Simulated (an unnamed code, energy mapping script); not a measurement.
**GdBr: energy mapping under PBE+U with a computed U**

Aim: the exchange couplings of GdBr from the energies of a few collinear orders, and the ordering temperature that they give.

Calculated with the unnamed code; PBE with U on Gd f by linear response, ortho-atomic projectors; plane waves, U on orthogonalised atomic orbitals unless named otherwise, collinear spin, no spin–orbit coupling.

**1. Starting point**

Symmetry: P-3m1, No. 164, trigonal system. Conventional cell: a = 3.864 Å, b = 3.864 Å, c = 10.073 Å, α = 90.00°, β = 90.00°, γ = 120.00°. Gd has 3 Br at 2.95 Å nearest. Nearest to Br lie 3 Gd at 2.95 Å. Farther neighbours and most contacts between anions are not listed.

The cell comes from a database of computed structures, and need not be the one that the compound takes in experiment.

With a computed U no number in the result is fitted to experiment, though U carries the errors of its own one-shot run.

**2. U by linear response**

A small shift of the shell's potential moves charge, once with all else frozen (χ₀) and once with the crystal screening it (χ); U is the difference of their inverses, taken as matrices. The response is summed over a mesh of wavevectors, so that a shifted site feels less of its own images.

File input.yaml:

```yaml
crystal:
  lattice:
    - [3.864205701, 0.0, 0.0]
    - [-1.932102851, 3.346500303, 0.0]
    - [0.0, 0.0, 10.07333812]
  atoms:
    - { symbol: Gd, position: [0.666666657, 0.333333323, 0.85941043], spin: 7.0 }
    - { symbol: Gd, position: [0.333333323, 0.666666657, 0.14058957], spin: -7.0 }
    - { symbol: Br, position: [0.666666657, 0.333333323, 0.33186512] }
    - { symbol: Br, position: [0.333333323, 0.666666657, 0.66813488] }
magnetization:
  spin_polarized: true
kpoints:
  mp_grid: { grid: [8, 8, 2] }
hamiltonian:
  xc: pbe
  hubbard:
    sites: [{ species: Gd, l: f, u_eff: linear-response }]
    projectors: ortho-atomic
    lr: { qmesh: [2, 2, 1], qmesh_shift: [0.5, 0.5, 0.5] }
scf:
  occupations: { method: fermi_dirac, width: 0.05 }
output:
  eigenvalues: true
```

On the command line:

```bash
$ dft run input.yaml --threads 4 --pin off --max-ram 8192MiB --backend cpu --events-out ev --progress --plain --runs-dir out
```

Numbers of over 12 decimals in the logs are rounded to 6 here.

Log:

```text
Engine: dft, aarch64-unknown-linux-gnu
Pseudopotentials: kind: paw
Pseudopotential: Gd, paw, valence charge 18, recommended cutoff 420 eV (normal), Gd.paw
Pseudopotential: Br, paw, valence charge 7, recommended cutoff 420 eV (normal), Br.paw
Functional definition: PBE
  parameter kappa = 0.804
  parameter beta = 0.066725
  exchange = pbe_x(kappa = kappa, mu = beta*pi^2/3)
  correlation = pbe_c(beta = beta)
davidson cushion auto → off  (block headroom 14 ≥ Hubbard manifold empty extent 7; pin scf.eigensolver.cushion to override)
LR-U cycle 1: input U_eff = [0.000, 0.000] eV
Crystal: 4 atoms, lattice volume = 130.264 Å³
Basis set: ecut = 420 eV, 2553 PW (Γ)
Bands: 39, of which v1, the nominal top of the filled ones, is band 25 counted from 1 (24 counted from 0)
Symmetry: 6 space group operations
Space group: P3m1 (ITA 156), of the structure as read, at distance tolerance 5.1e-5 Å
Magnetic group: BNS 164.87 (UNI 1317), of the structure as read, at distance tolerance 5.1e-5 Å
k-points: 20 of 128 (time reversal used)
Non-local potential: Gd, projectors of the file, l = 0: 3, l = 1: 2, l = 2: 2, l = 3: 3
Non-local potential: Br, projectors of the file, l = 0: 2, l = 1: 2, l = 2: 2
PAW form: soft (Blöchl's): semilocal exchange-correlation on the pseudo side does not see the compensation charge
PAW one-centre angular grid: Gd, 590 points (default); XC on 64 Gauss nodes
PAW one-centre angular grid: Br, 110 points (default); XC on 64 Gauss nodes
Initial density: superposition of atomic densities (chi_scale 0.1, normalization cell, long waves kept whole (reshape's long-wave potential 1.99 eV rms))
Starting moments: Σ|m| = 14 μB on 2 of 4 sites
Starting magnetic order: antiferromagnet; an inversion exchanges its spin sublattices: spin-degenerate at every k-point
Initial wavefunctions: pseudopotential atomic-orbital guess
Functional: x = pbe(κ = 0.804, μ = 0.219515), c = pbe(β = 0.066725)
SCF iter   1: F=—  HF=-24303.592219 eV  |F-HF|=—  |Δ(HF+E_count)|=         —  Δρ=4.03e-1 (↑4.03e-1 ↓4.03e-1)  dr2=1.38e3  dr2_m=4.33e1  M=-0.001 μB ∫|m|=1.557 μB  β_m=0.30  ethr=1.00e-1  ⟨swp⟩=4.7  Hψ=4352  notcnv=0
preconditioner: auto → Kerker (q_TF=auto, 2.326 Å⁻¹)  [metal: Δε(μ)=0.074 eV  Ē_g=9.102 eV  σ=0.050 eV  W_gap=0.33  n_scr=36 (ndim 8)  ℏωp=20.6 eV  f_vac=0.035  D(μ)=3.28/eV (n_scr^D=24)]
spin=Collinear: Kerker preconditioning applied to the charge; magnetization (m = ρ↑ − ρ↓) channel mixes plain (no charge-response kernel on spin).
SCF iter   2: F=—  HF=-24431.327776 eV  |F-HF|=—  |Δ(HF+E_count)|=    1.28e2  Δρ=5.02e-1 (↑5.02e-1 ↓5.02e-1)  dr2=1.05e3  dr2_m=2.44e1  M=-0.000 μB ∫|m|=2.215 μB  β_m=0.30  ethr=1.00e-1  ⟨swp⟩=6.0  Hψ=6335  notcnv=0
SCF iter   3: F=—  HF=-24244.284455 eV  |F-HF|=—  |Δ(HF+E_count)|=    1.87e2  Δρ=2.31e-1 (↑2.31e-1 ↓2.31e-1)  dr2=1.13e2  dr2_m=4.92e1  M=0.001 μB ∫|m|=12.901 μB  β_m=1.00  ethr=1.00e-1  ⟨swp⟩=5.5  Hψ=5934  notcnv=0
SCF iter   4: F=—  HF=-24344.680352 eV  |F-HF|=—  |Δ(HF+E_count)|=    1.00e2  Δρ=5.22e-1 (↑5.22e-1 ↓5.22e-1)  dr2=1.38e3  dr2_m=1.01e2  M=0.000 μB ∫|m|=0.961 μB  β_m=0.30  ethr=1.00e-1  ⟨swp⟩=4.0  Hψ=4741  notcnv=0
SCF iter   5: F=—  HF=-24284.456235 eV  |F-HF|=—  |Δ(HF+E_count)|=    6.02e1  Δρ=4.49e-1 (↑4.49e-1 ↓4.49e-1)  dr2=1.22e3  dr2_m=3.26e1  M=0.000 μB ∫|m|=0.579 μB  β_m=0.30  ethr=1.00e-1  ⟨swp⟩=2.0  Hψ=3122  notcnv=0
SCF iter   6: F=—  HF=-24272.216350 eV  |F-HF|=—  |Δ(HF+E_count)|=    1.22e1  Δρ=4.18e-1 (↑4.18e-1 ↓4.18e-1)  dr2=1.17e3  dr2_m=1.06e1  M=0.000 μB ∫|m|=0.375 μB  β_m=0.30  ethr=1.00e-1  ⟨swp⟩=2.0  Hψ=3120  notcnv=0
SCF iter   7: F=—  HF=-24230.589916 eV  |F-HF|=—  |Δ(HF+E_count)|=    4.16e1  Δρ=2.46e-1 (↑2.42e-1 ↓2.46e-1)  dr2=5.91e1  dr2_m=5.72e1  M=0.152 μB ∫|m|=10.048 μB  β_m=1.00  ethr=1.00e-1  ⟨swp⟩=3.0  Hψ=3422  notcnv=0
SCF iter   8: F=—  HF=-24273.370900 eV  |F-HF|=—  |Δ(HF+E_count)|=    4.28e1  Δρ=4.09e-1 (↑1.56e-1 ↓4.09e-1)  dr2=1.13e3  dr2_m=2.83e1  M=-3.937 μB ∫|m|=5.379 μB  β_m=0.30  ethr=1.00e-1  ⟨swp⟩=4.9  Hψ=4318  notcnv=0
SCF iter   9: F=—  HF=-24287.322735 eV  |F-HF|=—  |Δ(HF+E_count)|=    1.40e1  Δρ=4.27e-1 (↑4.27e-1 ↓2.95e-1)  dr2=1.27e3  dr2_m=2.63e1  M=0.822 μB ∫|m|=1.869 μB  β_m=0.30  ethr=1.00e-1  ⟨swp⟩=2.0  Hψ=3120  notcnv=0
SCF iter  10: F=—  HF=-24449.338973 eV  |F-HF|=—  |Δ(HF+E_count)|=    1.62e2  Δρ=4.72e-1 (↑4.72e-1 ↓4.48e-1)  dr2=1.79e3  dr2_m=1.38e1  M=-0.022 μB ∫|m|=0.251 μB  β_m=0.30  ethr=1.00e-1  ⟨swp⟩=4.4  Hψ=4637  notcnv=0  defer=12
[...]
spin-set hold released at iteration 12 (site moments contracting): the magnetisation degrees of freedom join the quasi-Newton model from the next iteration; the mixer history was flushed
[...]
SCF 1 converged in 60 iterations: F = -24235.567767 eV  dr2 = 8.46e-13
[...]
LR-U reference ψ shed before the perturbed-orbit SCFs — 0.06 GiB of wavefunction and exchange-operator storage released
NSCF: frozen V_eff on 20 k-points
NSCF: frozen V_eff on 144 k-points
DFPT response loops at q = (0.25, 0.25, -0.5) (fractional): preconditioner auto → Kerker (q_TF=auto, 2.326 Å⁻¹) (partly filled bands, converged f_vac=0.068); β = 1.00, the filter's whole step (`scf.mixing.beta` (0.30) is not read by the response loops under this deck's `scf.mixing.preconditioner`; to damp them name `kerker` or `kerker_dos`, under which they read `scf.mixing.beta`, and type it under 1.00, their step now; both keys bind the ground state too); Broyden in place of MSR1
NSCF: frozen V_eff on 144 k-points
DFPT response loops at q = (0.25, -0.25, -0.5) (fractional): mixed as the last ones told, above
LR-U cycle 1: largest |computed − input| of the U and V asked for = 4.5458 eV
LR-U result after 1 cycle(s), on the 2×2×1 q mesh at shift [0.5, 0.5, 0.5]:
  orbit [0]: n₀ = 7.1500, χ₀ = -0.6472 eV⁻¹, χ = -0.1642 eV⁻¹, U = 4.546 eV, projected Ū = 4.546 eV over the magnetic orbit of site 0 (written back: yes)
  orbit [1]: n₀ = 7.1500, χ₀ = -0.6472 eV⁻¹, χ = -0.1642 eV⁻¹, U = 4.546 eV, projected Ū = 4.546 eV over the magnetic orbit of site 0 (written back: yes)
  q = [0.2500, 0.2500, -0.5000], weight 0.5000: sites [0] shifted on 72 pairs of k-points with 39 bands, 8 passes, the loops' stops and last bands leave some 1.3e-4 eV⁻¹ in χ
  q = [0.2500, -0.2500, -0.5000], weight 0.5000: sites [0] shifted on 72 pairs of k-points with 39 bands, 12 passes, the loops' stops and last bands leave some 8.0e-5 eV⁻¹ in χ
[...]
spin=Collinear: Kerker preconditioning applied to the charge; magnetization (m = ρ↑ − ρ↓) channel mixes plain (no charge-response kernel on spin).
[...]
spin-set hold released at iteration 12 (site moments contracting): the magnetisation degrees of freedom join the quasi-Newton model from the next iteration; the mixer history was flushed
[...]
SCF 2 converged in 23 iterations: F = -24235.255130 eV  dr2 = 7.58e-8
[...]
SCF converged after 23 iterations
Magnetization: 0.0003 μB (25.0002 up, 24.9998 down)
Absolute magnetization: 15.8928 μB (∫|ρ↑−ρ↓|, with the PAW one-centre terms)
Spin contamination: 7.8861 ħ² per cell (⟨S²⟩ above its minimum at these occupations)
Per-site moments (μB) at R_I (Å): [(7.280153, 1.215991), (-7.280052, 1.215991), (0.00939155, 1.215991), (-0.00938245, 1.215991)]
Free energy (F): -24235.255130 eV
Harris-Foulkes:  -24235.255130 eV  (|F-HF|=2.28e-8)
Internal energy: -24235.239036 eV  (E = F + TS)
E sigma→0 (E₀):  -24235.247083 eV
Entropy (-TS):   -0.016095 eV (-4.024 meV/atom)
Fermi energy:    8.524247 eV
--- Per-component energies (eV) ---
  E_band       = -249.366813
  E_kinetic    = 1076.530086
  E_local      = -6566.412251  (includes V_loc(G=0)·N_el)
  E_nonlocal   = 709.826361
  E_hartree    = 2751.662635
  E_xc         = -997.531247
  E_vxc        = -715.450107  (∫ρ·V_xc dr)
  E_hubbard    = 0.133423  (on-site DFT+U / exact-exchange correction)
  E_vhub       = -31.622522  (the Hubbard potential's part of the band-sum identity)
  E_paw        = -17387.908298  (= ΣΔE_a)
  E_vpaw       = -225.555034  (= ΣTr[D̂ρ^β])
  E_aug_tail   = -0.000000  (compensation charges beyond the density's cutoff)
  E_ewald      = -3821.539746
  E_smearing   = -0.016095  (= −TS)
  E_closure    = -0.000000  (closes the sum)
  Σ components = -24235.255130   (vs F -24235.255130, Δ=0.00e0)
--- Band table (eV; the first three rows and the last of 40) ---
  k-point 0 ↑: bands = [... 21 lower, 5.2121, 5.2121, 6.3675, 8.2915, 9.5166, 9.5166, 10.0992, 10.2951, ... 10 higher]
  k-point 1 ↑: bands = [... 21 lower, 5.2397, 5.2397, 6.7940, 7.9708, 9.5145, 9.5145, 10.0671, 10.3036, ... 10 higher]
  k-point 2 ↑: bands = [... 21 lower, 5.0963, 5.1622, 6.6263, 8.3779, 9.1033, 9.6572, 9.9440, 10.2686, ... 10 higher]
  k-point 19 ↓: bands = [... 21 lower, 4.3129, 4.4002, 7.8104, 7.8794, 8.8653, 9.7894, 10.1613, 10.3252, ... 10 higher]
Occupation matrices written to <dir>
```

The job ended after 2.4 min (4 threads of Arm Neoverse V2, shared host; peak memory 1.5 GiB).

The column dr2 measures how far the density is from self-consistency, as an energy; F and HF (Harris–Foulkes) agree once it is small.

Site by site:

```csv
site,electrons,χ₀ (1/eV),χ (1/eV),U (eV)
Gd1,7.150,-0.6472,-0.1642,4.55
Gd2,7.150,-0.6472,-0.1642,4.55
```

For Gd1 the on-site elements alone give 1/χ₀ − 1/χ = 4.54 eV, the inverses of the full matrices 4.55 eV, and the program reports 4.55 eV. The state, moments and gap printed next belong to the closing SCF at this U.

The mean over each element's sites is typed into the runs below, where the first set of runs used U = 6 eV on Gd f, ortho-atomic projectors.

**3. Seed run in the crystal's own cell**

A corrected shell can settle in several orbital fillings. One parallel run, with an occupation width a fifth wider than the orders use, therefore is to supply the occupation matrices. All orders start from them.

File input.yaml:

```yaml
crystal:
  lattice:
    - [3.864205701, 0.0, 0.0]
    - [-1.932102851, 3.346500303, 0.0]
    - [0.0, 0.0, 10.07333812]
  atoms:
    - { symbol: Gd, position: [0.666666657, 0.333333323, 0.85941043], spin: 7.0 }
    - { symbol: Gd, position: [0.333333323, 0.666666657, 0.14058957], spin: 7.0 }
    - { symbol: Br, position: [0.666666657, 0.333333323, 0.33186512] }
    - { symbol: Br, position: [0.333333323, 0.666666657, 0.66813488] }
magnetization:
  spin_polarized: true
kpoints:
  mp_grid: { grid: [11, 11, 4] }
hamiltonian:
  xc: pbe
  hubbard:
    sites: [{ species: Gd, l: f, u_eff: 4.55 }]
    projectors: ortho-atomic
scf:
  occupations: { method: fermi_dirac, width: 0.06 }
output:
  eigenvalues: true
```

Log:

```text
[...]
Crystal: 4 atoms, lattice volume = 130.264 Å³
Basis set: ecut = 420 eV, 2553 PW (Γ)
Bands: 39, of which v1, the nominal top of the filled ones, is band 25 counted from 1 (24 counted from 0)
Symmetry: 12 space group operations
[...]
k-points: 58 of 484
[...]
Starting moments: Σ|m| = 14 μB on 2 of 4 sites
[...]
SCF iter   1: F=—  HF=-24275.082901 eV  |F-HF|=—  |Δ(HF+E_count)|=         —  Δρ=1.06e-1 (↑1.06e-1 ↓1.02e-1)  dr2=5.86e2  dr2_m=1.79e-1  M=14.534 μB ∫|m|=14.576 μB  β_m=0.30  ethr=3.10e-3  ⟨swp⟩=8.6  Hψ=22370  notcnv=0  defer=2
[...]
SCF iter  14: F=-24235.408956 eV  HF=-24235.408956 eV  |F-HF|=1.14e-8  |Δ(HF+E_count)|=   2.35e-8  Δρ=1.07e-6 (↑1.07e-6 ↓1.06e-6)  dr2=1.35e-8  dr2_m=1.59e-10  M=15.925 μB ∫|m|=16.010 μB  ethr=1.16e-10  ⟨swp⟩=3.3  Hψ=11656  notcnv=0
SCF 1 converged in 14 iterations: F = -24235.408956 eV  dr2 = 1.35e-8
[...]
SCF converged after 14 iterations
Magnetization: 15.9251 μB (32.9625 up, 17.0375 down)
Absolute magnetization: 16.0095 μB (∫|ρ↑−ρ↓|, with the PAW one-centre terms)
[...]
Per-site moments (μB) at R_I (Å): [(7.345322, 1.215991), (7.345322, 1.215991), (-0.00104264, 1.215991), (-0.00104264, 1.215991)]
Free energy (F): -24235.408956 eV
[...]
Internal energy: -24235.388178 eV  (E = F + TS)
E sigma→0 (E₀):  -24235.398567 eV
Entropy (-TS):   -0.020777 eV (-5.194 meV/atom)
Fermi energy:    8.671160 eV
[...]
--- Band table (eV; the first three rows and the last of 116) ---
  k-point 0 ↑: bands = [... 21 lower, 0.5557, 0.5561, 0.5595, 2.7828, 3.7278, 5.1349, 5.1349, 5.1547, ... 10 higher]
  k-point 1 ↑: bands = [... 21 lower, 0.5557, 0.5561, 0.5595, 2.8829, 3.5434, 5.1065, 5.1065, 5.1843, ... 10 higher]
  k-point 2 ↑: bands = [... 21 lower, 0.5557, 0.5561, 0.5595, 3.0919, 3.2601, 5.0918, 5.0918, 5.2001, ... 10 higher]
  k-point 57 ↓: bands = [... 21 lower, 10.3172, 10.3216, 10.3943, 10.3958, 10.4029, 10.4379, 10.4418, 10.4673, ... 10 higher]
Occupation matrices written to <dir>
```

Wall time 16 s (4 threads); peak memory 0.81 GiB.

Numbers from this step:

```
final state                       : ferromagnetic
electrons in the corrected shells : 7.011, 7.011 e
largest moment                    : 7.345 μB
```

**4. Order 1: parallel, cell A of 4 atoms**

Each cell gets its own parallel run on the same mesh, so that most of the mesh error cancels in the differences.

input.yaml, the sections that differ from step 3:

```yaml
hamiltonian:
  xc: pbe
  hubbard:
    sites:
      - { species: Gd, l: f, u_eff: 4.55 }
      - { site: 0, l: f, u_eff: 4.55, starting_ns: [{ spin: up, occupation_matrix: gd1_major }, { spin: down, occupation_matrix: gd1_minor }] }
      - { site: 1, l: f, u_eff: 4.55, starting_ns: [{ spin: up, occupation_matrix: gd2_major }, { spin: down, occupation_matrix: gd2_minor }] }
    projectors: ortho-atomic
    occupation_matrices:
      gd1_major:
        matrix:
          - [0.999, 0.0, 0.0, 0.0, 0.0, 0.0, 0.0]
          - [0.0, 0.999, 0.0, 0.0, 0.0, 0.0, 0.0]
          - [0.0, 0.0, 0.999, 0.0, 0.0, 0.0, 0.0]
          - [0.0, 0.0, 0.0, 0.999, 0.0, 0.0, 0.0]
          - [0.0, 0.0, 0.0, 0.0, 0.999, 0.0, 0.0]
          - [0.0, 0.0, 0.0, 0.0, 0.0, 0.999, 0.0]
          - [0.0, 0.0, 0.0, 0.0, 0.0, 0.0, 0.999]
      gd1_minor:
        matrix:
          - [0.003, 0.0, 0.0, 0.0, 0.0, 0.0, -0.002]
          - [0.0, 0.002, 0.0, 0.0, 0.001, 0.0, 0.0]
          - [0.0, 0.0, 0.002, 0.001, 0.0, 0.0, 0.0]
          - [0.0, 0.0, 0.001, 0.004, 0.0, 0.0, 0.0]
          - [0.0, 0.001, 0.0, 0.0, 0.004, 0.0, 0.0]
          - [0.0, 0.0, 0.0, 0.0, 0.0, 0.001, 0.0]
          - [-0.002, 0.0, 0.0, 0.0, 0.0, 0.0, 0.003]
      gd2_major:
        matrix:
          - [0.999, 0.0, 0.0, 0.0, 0.0, 0.0, 0.0]
          - [0.0, 0.999, 0.0, 0.0, 0.0, 0.0, 0.0]
          - [0.0, 0.0, 0.999, 0.0, 0.0, 0.0, 0.0]
          - [0.0, 0.0, 0.0, 0.999, 0.0, 0.0, 0.0]
          - [0.0, 0.0, 0.0, 0.0, 0.999, 0.0, 0.0]
          - [0.0, 0.0, 0.0, 0.0, 0.0, 0.999, 0.0]
          - [0.0, 0.0, 0.0, 0.0, 0.0, 0.0, 0.999]
      gd2_minor:
        matrix:
          - [0.003, 0.0, 0.0, 0.0, 0.0, 0.0, -0.002]
          - [0.0, 0.002, 0.0, 0.0, 0.001, 0.0, 0.0]
          - [0.0, 0.0, 0.002, 0.001, 0.0, 0.0, 0.0]
          - [0.0, 0.0, 0.001, 0.004, 0.0, 0.0, 0.0]
          - [0.0, 0.001, 0.0, 0.0, 0.004, 0.0, 0.0]
          - [0.0, 0.0, 0.0, 0.0, 0.0, 0.001, 0.0]
          - [-0.002, 0.0, 0.0, 0.0, 0.0, 0.0, 0.003]
scf:
  occupations: { method: fermi_dirac, width: 0.05 }
# crystal, magnetization, kpoints, output: as in step 3
```

Log:

```text
[...]
Crystal: 4 atoms, lattice volume = 130.264 Å³
Basis set: ecut = 420 eV, 2553 PW (Γ)
Bands: 39, of which v1, the nominal top of the filled ones, is band 25 counted from 1 (24 counted from 0)
Symmetry: 12 space group operations
[...]
k-points: 58 of 484
[...]
Starting moments: Σ|m| = 14 μB on 2 of 4 sites
[...]
SCF iter   1: F=—  HF=-24278.540991 eV  |F-HF|=—  |Δ(HF+E_count)|=         —  Δρ=2.96e-1 (↑1.07e-1 ↓2.96e-1)  dr2=8.99e2  dr2_m=1.84e1  M=9.483 μB ∫|m|=9.494 μB  β_m=0.30  ethr=3.10e-3  ⟨swp⟩=8.5  Hψ=22597  notcnv=0  defer=7
[...]
SCF iter  17: F=-24235.405735 eV  HF=-24235.405735 eV  |F-HF|=4.93e-9  |Δ(HF+E_count)|=   4.03e-8  Δρ=1.34e-6 (↑1.34e-6 ↓1.32e-6)  dr2=1.23e-8  dr2_m=2.04e-10  M=15.934 μB ∫|m|=16.019 μB  ethr=2.00e-10  ⟨swp⟩=12.0  Hψ=25001  notcnv=0
SCF 1 converged in 17 iterations: F = -24235.405735 eV  dr2 = 1.23e-8
[...]
SCF converged after 17 iterations
Magnetization: 15.9342 μB (32.9671 up, 17.0329 down)
Absolute magnetization: 16.0185 μB (∫|ρ↑−ρ↓|, with the PAW one-centre terms)
[...]
Per-site moments (μB) at R_I (Å): [(7.347050, 1.215991), (7.347050, 1.215991), (-0.000857675, 1.215991), (-0.000857675, 1.215991)]
Free energy (F): -24235.405735 eV
[...]
Internal energy: -24235.390807 eV  (E = F + TS)
E sigma→0 (E₀):  -24235.398271 eV
Entropy (-TS):   -0.014928 eV (-3.732 meV/atom)
Fermi energy:    8.679251 eV
[...]
--- Specified on-site occupations, and those of the state reported ---
  electrons in the specified blocks: 14.0240 specified, 14.0223 found
  site 1 (l=f) ↓: largest change of an orbital's occupation 0.0008; electrons 0.0190 specified, 0.0182 found; spectral distance 0.0011
[...]
site 1 (l=f) ↑: largest change of an orbital's occupation 0.0001; electrons 6.9930 specified, 6.9929 found; spectral distance 0.0001
[...]
--- Band table (eV; the first three rows and the last of 116) ---
  k-point 0 ↑: bands = [... 21 lower, 0.5557, 0.5563, 0.5597, 2.7821, 3.7271, 5.1348, 5.1348, 5.1545, ... 10 higher]
  k-point 1 ↑: bands = [... 21 lower, 0.5556, 0.5563, 0.5597, 2.8822, 3.5427, 5.1063, 5.1063, 5.1841, ... 10 higher]
  k-point 2 ↑: bands = [... 21 lower, 0.5556, 0.5562, 0.5597, 3.0914, 3.2593, 5.0917, 5.0917, 5.1999, ... 10 higher]
  k-point 57 ↓: bands = [... 21 lower, 10.3179, 10.3222, 10.3947, 10.3961, 10.4032, 10.4383, 10.4422, 10.4676, ... 10 higher]
Occupation matrices written to <dir>
```

Wall time 18 s (4 threads); peak memory 0.8 GiB.

Spin moment in the sphere by atom:

| atom | spin moment in the sphere (μB) |
| --- | --- |
| Gd1 | 7.35 |
| Gd2 | 7.35 |
| Br3 | 0.00 |
| Br4 | 0.00 |

The run ends ferromagnetic.

(Part 1 of 3 ends here.)

[Logs and program files are shortened in this print: banners, set-up blocks, solver, clock and traceback lines can be left out without a mark of their own.]

[Logs are printed without paths, hosts, clocks, repeated set-up lines and the standing remarks that a program may print on its own settings, such as how far it seeks lower states.]

[Hosts, paths, dates, database ids (printed as entryN), source tags and the programs' standing remarks are cut or masked in the printed files.]

[Where a cell is said to come from a database of computed structures, the database is the Materials Project.]
